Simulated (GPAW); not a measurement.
Entries from a set of simulations; values are calculated unless marked as measured.

Sc K ELNES/XANES of Sc on a Y site in YB2 from DFT. The cell holds 24 atoms: 1 Sc, 7 Y and 16 B. Cell: a = 6.608 Å, b = 6.608 Å, c = 7.693 Å, α = 90.0°, β = 90.0°, γ = 120.0°. It derives from YB2. Sc on a Y site, neutral, in a 24-site supercell of YB2, atoms relaxed. The calculation used X-ray absorption from dipole matrix elements to empty bands, plane-wave PAW LDA (and 2 further levels or steps) in GPAW 26.7.0, with absorber element Sc, edge K, core hole XCH, cutoff 400 eV, 3×3×2 k-mesh, smearing width 0.1 eV, charge keyword -1 e, hole distance 6.608 Å, k mesh spectrum 4×4×3, empty bands 177, core width tabulated 0.86 eV in one of its runs. The absorber and edge are Sc K, atom 1 of the ground-state input (counted from 1) and the surroundings are 12 B at 2.68 Å (12-fold; the defect atom itself). The highest intensity below 24 eV is 14.0 eV above the zero, height 2.31 and the photon energy of the zero, with the added terms is 4471.2 eV (raw 4492.9 eV; LDA puts this hole about 12 eV below PBE, itself good to a few eV). It took 7 runs, 15 min in all on 4 MPI ranks of Arm Neoverse V2, shared host (the runs of this entry). The Sc K edge of atom 1, with 12 B at 2.68 Å (12-fold; the defect atom itself), has its highest intensity of the first 24 eV at 14.0 eV above the zero, near 4485 eV in photon energy (LDA puts this hole about 12 eV below PBE, itself good to a few eV), 2.3 times the mean level of the first 20 eV (Gaussian full width 0.9 eV up to 4 eV, rising linearly to 3.5 eV at 25 eV). The B K spectra of the 2 sites differ in shape by up to 8 % r.m.s. after the best shift, and their zeros spread over 0.00 eV. The mesh is coarse (0.27 Å⁻¹ between points), so small maxima may be mesh ripples.

[Hosts, paths, dates, database ids (printed as entryN), source tags and the programs' standing remarks are cut or masked in the printed files.]

[Lists of maxima count a maximum above −3 eV only where it reaches 4 % of the highest in the window and stands out from its surroundings by 2 % of it (1.5 % where it reaches 55 %); shoulders and weaker maxima are passed over, and of the rest the first, up to two pre-edge ones and the few strongest are named.]
